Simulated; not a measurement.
# NaBH6N2: valence-band photoemission, part 2 of 6

What would valence photoemission of NaBH6N2 look like, and what sets its shape?

DFT, r2SCAN, plane-wave PAW, default files, scalar-relativistic (the session's first sound run).

So far: The structure; Self-consistent run, DOS and bands.

### 2. Self-consistent run, DOS and bands (continued)

Maxima picked by a test of local sharpness, so broad peaks and shoulders can be missing; peaks within 0.45 eV of a curve's cut are left out. Valence peaks, by row:

| photon energy (eV) | binding energy (eV) | height (% of the maximum within 13 eV) | main shell | its share (%) |
| --- | --- | --- | --- | --- |
| 21.2 | 7.165 | 74.17 | N 2p | 75.44 |
| 21.2 | 6.165 | 83.12 | N 2p | 81.45 |
| 21.2 | 4.615 | 57.27 | N 2p | 58.67 |
| 21.2 | 2.565 | 84 | H 1s | 40.32 |
| 21.2 | 0.9654 | 100 | N 2p | 84.23 |
| 150 | 22.67 | 783.6 | Na 2p | 99.67 |
| 150 | 19.22 | 99.9 | N 2s | 65.59 |
| 150 | 13.87 | 80.86 | N 2s | 77.91 |
| 150 | 7.215 | 67.14 | N 2p | 81.57 |
| 150 | 6.165 | 73.01 | N 2p | 91.31 |
| 150 | 4.615 | 52.02 | N 2p | 63.63 |
| 150 | 2.615 | 41.55 | N 2p | 55.8 |
| 150 | 0.9654 | 100 | N 2p | 82.91 |
| 1487 | 22.67 | 911.1 | Na 2p | 98.91 |
| 1487 | 19.17 | 329.7 | N 2s | 88.85 |
| 1487 | 13.87 | 295.8 | N 2s | 94.72 |
| 1487 | 7.865 | 71.66 | B 2s | 55.99 |
| 1487 | 6.215 | 42.74 | N 2p | 73.23 |
| 1487 | 4.615 | 70.56 | N 2s | 57.33 |
| 1487 | 2.615 | 39.06 | N 2s | 49.95 |
| 1487 | 0.9654 | 100 | N 2s | 54.41 |
| 8048 | 22.67 | 368 | Na 2p | 96.37 |
| 8048 | 19.17 | 414.2 | N 2s | 96.01 |
| 8048 | 13.87 | 389.7 | N 2s | 97.6 |
| 8048 | 7.915 | 63.3 | B 2s | 69.1 |
| 8048 | 4.615 | 73.44 | N 2s | 74.77 |
| 8048 | 2.615 | 36.61 | N 2s | 72.35 |
| 8048 | 0.9654 | 91.98 | N 2s | 80.31 |

The intensity has structure finer than the step of the table below, so its rows give means over 1 eV, whole bins alone (the curve runs from -24.2 to 1.41 eV). Peaks (eV: height): N K -6.2: 77.7, -1.1: 98.1, -0.5: 74.6, -0.1: 67.2; N K, E along x -8.0: 48.2, -6.2: 89.8, -4.6: 50.2, -1.1: 123; N K, E along y -7.2: 78.7, -1.1: 115, -0.5: 124, -0.1: 105; N K, E along z -13.9: 16.9, -6.2: 122, -1.0: 58.9, -0.5: 52.9; B K -4.5: 36.3, -2.6: 98.5, -1.1: 26.5.

Shapes are the site's partial DOS without matrix elements, which overweights lines from ligand s bands. Intensity against emission energy less the core level's binding energy, zero at the valence-band maximum; means over each step; 7 of 8 lines; values in % of the unpolarised maximum:

```
emission energy less the core level's binding energy (eV)    N K  N K, E along x  N K, E along y  N K, E along z    B K  B K, E along x  B K, E along y
                                                      -23  0.221           0.179           0.254           0.232  0.175           0.134           0.147
                                                      -22  0.291           0.205           0.353           0.314  0.203           0.166           0.146
                                                      -21  0.469           0.249           0.631           0.528  0.307           0.259           0.179
                                                      -20   1.56           0.626            2.30            1.75   1.13           0.921           0.624
                                                      -19   3.34            1.26            5.02            3.75   2.54            2.03            1.34
                                                      -18   1.05           0.535            1.41            1.22  0.686           0.588           0.360
                                                      -17  0.567           0.461           0.531           0.711  0.286           0.308           0.148
                                                      -16  0.675           0.727           0.361           0.937  0.270           0.388           0.120
                                                      -15   1.71            2.14           0.378            2.63  0.624            1.13           0.201
                                                      -14   7.73            10.1           0.718            12.4   3.00            5.85           0.779
                                                      -13   2.84            3.62           0.516            4.38   1.01            1.89           0.305
                                                      -12   1.05            1.22           0.546            1.38  0.301           0.476           0.146
                                                      -11   1.04            1.14           0.803            1.18  0.223           0.290           0.150
                                                      -10   1.68            1.84            1.47            1.71  0.249           0.278           0.202
                                                       -9   5.27            6.48            4.50            4.82  0.408           0.418           0.382
                                                       -8   30.8            36.9            29.0            26.5   1.48            1.16            1.93
                                                       -7   45.7            27.9            59.2            50.0   3.88            2.85            5.03
                                                       -6   47.6            53.9            15.4            73.4   6.77            10.4            1.30
                                                       -5   22.9            31.8            22.7            14.2   19.6            17.8            3.75
                                                       -4   12.4            17.6            13.9            5.79   13.4            10.8            6.94
                                                       -3   15.5            11.9            25.8            8.97   57.4            37.9             111
                                                       -2   12.8            16.8            13.6            7.96   55.0            82.0            39.9
                                                       -1   63.6            72.3            80.0            38.7   16.1            8.26            15.1
                                                        0   37.8            25.0            60.0            28.5   8.03            4.39            13.4
```

Sums over each group's atoms; left-over states aren't shared out by site. Site centres, by row:

```csv
group,element,shell,occupied states,centre of occupied part (eV),centre up to the window's top (eV)
Na,Na,3s,0.7765,-5.003,6.148
Na,Na,2p,23.91,-22.65,-22.65
N,N,2s,10.74,-14.98,-9.201
N,N,2p,32.83,-4.883,-1.74
B,B,2s,3.104,-8.283,-2.412
B,B,2p,10.34,-3.672,1.482
H,H,1s,21.46,-6.055,0.07338
```

Window up to 12.4 eV. Shell moments, by row:

| element | shell | occupied states an atom | centre of occupied part (eV) | rms width of occupied part (eV) | centre up to the window's top (eV) | rms width up to the window's top (eV) |
| --- | --- | --- | --- | --- | --- | --- |
| B | 2s | 0.7759 | -8.283 | 3.328 | -2.412 | 8.546 |
| B | 2p | 2.586 | -3.672 | 3.501 | 1.482 | 6.811 |
| H | 1s | 0.8943 | -6.055 | 5.129 | 0.07338 | 8.378 |
| N | 2s | 1.343 | -14.98 | 5.469 | -9.201 | 11.01 |
| N | 2p | 4.104 | -4.883 | 4.028 | -1.74 | 6.876 |
| Na | 3s | 0.1941 | -5.003 | 5.646 | 6.148 | 4.792 |
| Na | 2p | 5.978 | -22.65 | 0.06232 | -22.65 | 0.06232 |
| Na | 3p* | 0.1675 | -4.759 | 4.226 | 9.175 | 2.974 |

Shapes are the site's partial DOS without matrix elements, which overweights lines from ligand s bands. Emission peaks, by row, the first 40 of 56 rows:

| line | energy (eV) | height (%) |
| --- | --- | --- |
| N K | -7.865 | 37.83 |
| N K | -7.165 | 53.66 |
| N K | -6.165 | 79.43 |
| N K | -4.565 | 34.16 |
| N K | -2.665 | 24.56 |
| N K | -1.065 | 100 |
| N K | -0.4654 | 75.33 |
| N K | -0.1154 | 70.72 |
| N K, E along x | -13.87 | 13.87 |
| N K, E along x | -7.965 | 48.5 |
| N K, E along x | -6.165 | 91.94 |
| N K, E along x | -4.565 | 50.45 |
| N K, E along x | -2.165 | 22.05 |
| N K, E along x | -1.065 | 125.3 |
| N K, E along x | -0.5154 | 46.86 |
| N K, E along x | -0.1154 | 47.15 |
| N K, E along y | -19.17 | 6.31 |
| N K, E along y | -7.215 | 78.86 |
| N K, E along y | -4.515 | 37.75 |
| N K, E along y | -2.715 | 40.7 |
| N K, E along y | -1.065 | 116.4 |
| N K, E along y | -0.4654 | 125.6 |
| N K, E along y | -0.1154 | 110.2 |
| N K, E along z | -13.87 | 17 |
| N K, E along z | -7.865 | 32.53 |
| N K, E along z | -7.015 | 58.56 |
| N K, E along z | -6.165 | 125.4 |
| N K, E along z | -4.765 | 15.87 |
| N K, E along z | -1.015 | 59.6 |
| N K, E along z | -0.4654 | 53.7 |
| N K, E along z | -0.1154 | 54.81 |
| B K | -6.165 | 10.89 |
| B K | -4.515 | 36.68 |
| B K | -2.615 | 100 |
| B K | -1.065 | 27.07 |
| B K | -0.4654 | 13.62 |
| B K | -0.1154 | 17.63 |
| B K, E along x | -13.87 | 8.265 |
| B K, E along x | -6.165 | 17.84 |
| B K, E along x | -4.565 | 30.65 |

Broadened DOS, unweighted empty DOS against E, zero at the valence-band maximum; read off at these points:

```
E (eV)  broadened DOS, unweighted empty DOS (states/eV/cell)
   3.5                                                     0
   4.0                                               0.00405
   4.5                                                 0.537
   5.0                                                  4.31
   5.5                                                  7.25
   6.0                                                  8.17
   6.5                                                  7.38
   7.0                                                  8.88
   7.5                                                  9.93
   8.0                                                  8.88
   8.5                                                  9.12
   9.0                                                  11.3
   9.5                                                  12.4
  10.0                                                  11.5
  10.5                                                  10.0
  11.0                                                  9.34
  11.5                                                  9.09
```

Recipe: projected DOS times atomic cross section and asymmetry factor (unpolarised light, 54.7° from the beam), occupied states only, Fermi edge at 77 K, a Lorentzian width of 0.1 eV growing by 0.05 eV per eV of binding energy, and a resolution of 0.6 eV. Curves are cut 10 eV under the photon energy, above any shell that the free atom's threshold puts out of reach, or at the lower edge of the window: 11.2 eV at 21.2 eV, 24.2 eV at 150 eV, 24.2 eV at 1486.7 eV and 24.2 eV at 8047.8 eV. A star in tables and legends marks shells that hold the states left over by the projection (0.6 % of the filled ones), a stand-in for orbitals that the files don't project on. Matrix elements of the solid and inelastic losses aren't modelled, nor non-dipole terms, which matter above 3 keV.

How the area divides among the shells (%):

```csv
shell,21.2 eV,150 eV,1486.7 eV,8047.8 eV
B 2s,1.5,1.4,2.5,3.6
B 2p,10.7,0.7,0.1,0.0
H 1s,23.1,1.0,0.4,0.3
N 2s,0.0,11.0,34.5,63.0
N 2p,64.6,15.4,5.1,1.8
Na 2p,0.0,70.4,57.1,30.3
```

Cross sections used, in Mb an electron:

```csv
shell,21.2 eV,150 eV,1486.7 eV,8047.8 eV
B 2s,0.80,0.050,1.4e-4,7.9e-7
B 2p,1.6,0.0076,2.4e-6,2.6e-9
H 1s,1.9,0.0055,3.0e-6,9.6e-9
N 2s,-,0.12,5.8e-4,4.1e-6
N 2p,3.1,0.053,2.8e-5,3.6e-8
Na 2p,-,0.35,4.4e-4,9.0e-7
```

At this level the gap is 4.77 eV on the path.

Measured cost: 78 s on 4 threads of Intel Xeon at 2.60GHz (Ice Lake), shared host (SCF, bands and DOS, r2SCAN, NaBH6N2, 40 atoms, k-mesh 4×4×2, cutoff 500 eV, dense mesh 8×4×4).

(Continued in part 3 of 6.)

[Logs are printed without paths, hosts, clocks, repeated set-up lines and the standing remarks that a program may print on its own settings, such as how far it seeks lower states.]

[Hosts, paths, dates, database ids (printed as entryN), source tags and the programs' standing remarks are cut or masked in the printed files.]

[Maps of the electrostatic potential energy from the program leave out the sawtooth potential of an applied field or a dipole correction, so their vacuum need not be flat; work functions include it.]

[Peak lists hold at most the 14 tallest peaks of each spectrum; further lines can be left out.]
